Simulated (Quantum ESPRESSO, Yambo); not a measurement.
FeS2 (Marcasite), treated twice.

The database entry behind the starting cell differs from later determinations by our own check (an axis about 0.6 % short against later determinations), so it need not match the best structure at ambient conditions.

It takes space group Pnnm (No. 58, orthorhombic). The conventional cell has a = 4.440 Å, b = 5.390 Å, c = 3.370 Å, α = 90.00°, β = 90.00°, γ = 90.00°. Nearest to Fe lie 6 S at 2.21 to 2.24 Å. S has 3 Fe at 2.21 to 2.24 Å and 1 S at 2.25 Å nearest. Farther neighbours and most contacts between anions are not listed.

```cif
data_structure
_symmetry_space_group_name_H-M 'P 1'
_symmetry_Int_Tables_number 1
_cell_length_a 4.4400
_cell_length_b 5.3900
_cell_length_c 3.3700
_cell_angle_alpha 90.000
_cell_angle_beta 90.000
_cell_angle_gamma 90.000
_cell_volume 80.65
loop_
_atom_site_label
_atom_site_type_symbol
_atom_site_fract_x
_atom_site_fract_y
_atom_site_fract_z
_atom_site_occupancy
Fe1 Fe 0.00000 0.00000 0.00000 1
Fe2 Fe 0.50000 0.50000 0.50000 1
S3 S 0.20300 0.37500 0.00000 1
S4 S 0.29700 0.87500 0.50000 1
S5 S 0.79700 0.62500 0.00000 1
S6 S 0.70300 0.12500 0.50000 1
```

The cell and positions come from the Crystallography Open Database and are kept as given unless a step says otherwise.

The first (Yambo, G0W0 on PBE, norm-conserving files, 4×2×4 mesh, 239 bands, screening to 142.9 eV, Godby-Needs plasmon pole) moved the gap on the mesh from 0.83 eV to 0.40 eV.

**Question.** What gap does the second give (Yambo, one-shot Hartree-Fock on PBE, norm-conserving files, 4×2×4 mesh, 239 bands, static)?

7.33 eV, that is +6.93 eV from the first. Without screening, exchange opens the gap far too much.

The 4×2×4 mesh is coarse for this cell, which bears on the long-range parts of exchange and screening.

The runs have no spin polarisation. For a closed low-spin shell that is the natural state; where a d or f shell is open it is a constraint, and the gap is then not the crystal's own.

Wall times in the study that this comes from, which may hold more runs than are used here (FeS2, 6 atoms, cutoff 82 Ry), all on 16 MPI ranks of Arm Neoverse V1, shared host:

| program | run | level | k-mesh | bands | screening cutoff | frequencies | wall time |
| --- | --- | --- | --- | --- | --- | --- | --- |
| Quantum ESPRESSO's pw.x | SCF | PBE | 6×4×6 | – | – | – | 31 s |
| Quantum ESPRESSO's pw.x | states at fixed density | PBE | 4×2×4 | 545 | – | – | 4.3 min |

Each time is that of one step. Some steps read the files of earlier runs, which need not all be listed here.

[Paths, hosts, dates, memory and timing lines, banners, echoed tables and standing remarks are left out of the program output.]

[Logs are printed without paths, hosts, clocks, repeated set-up lines and the standing remarks that a program may print on its own settings, such as how far it seeks lower states.]

[Runs of the session that timed out or met a known fault of the program may be left out.]

[Hosts, paths, dates, database ids (printed as entryN), source tags and the programs' standing remarks are cut or masked in the printed files.]

[This study's Quantum ESPRESSO runs used version 7.5.]
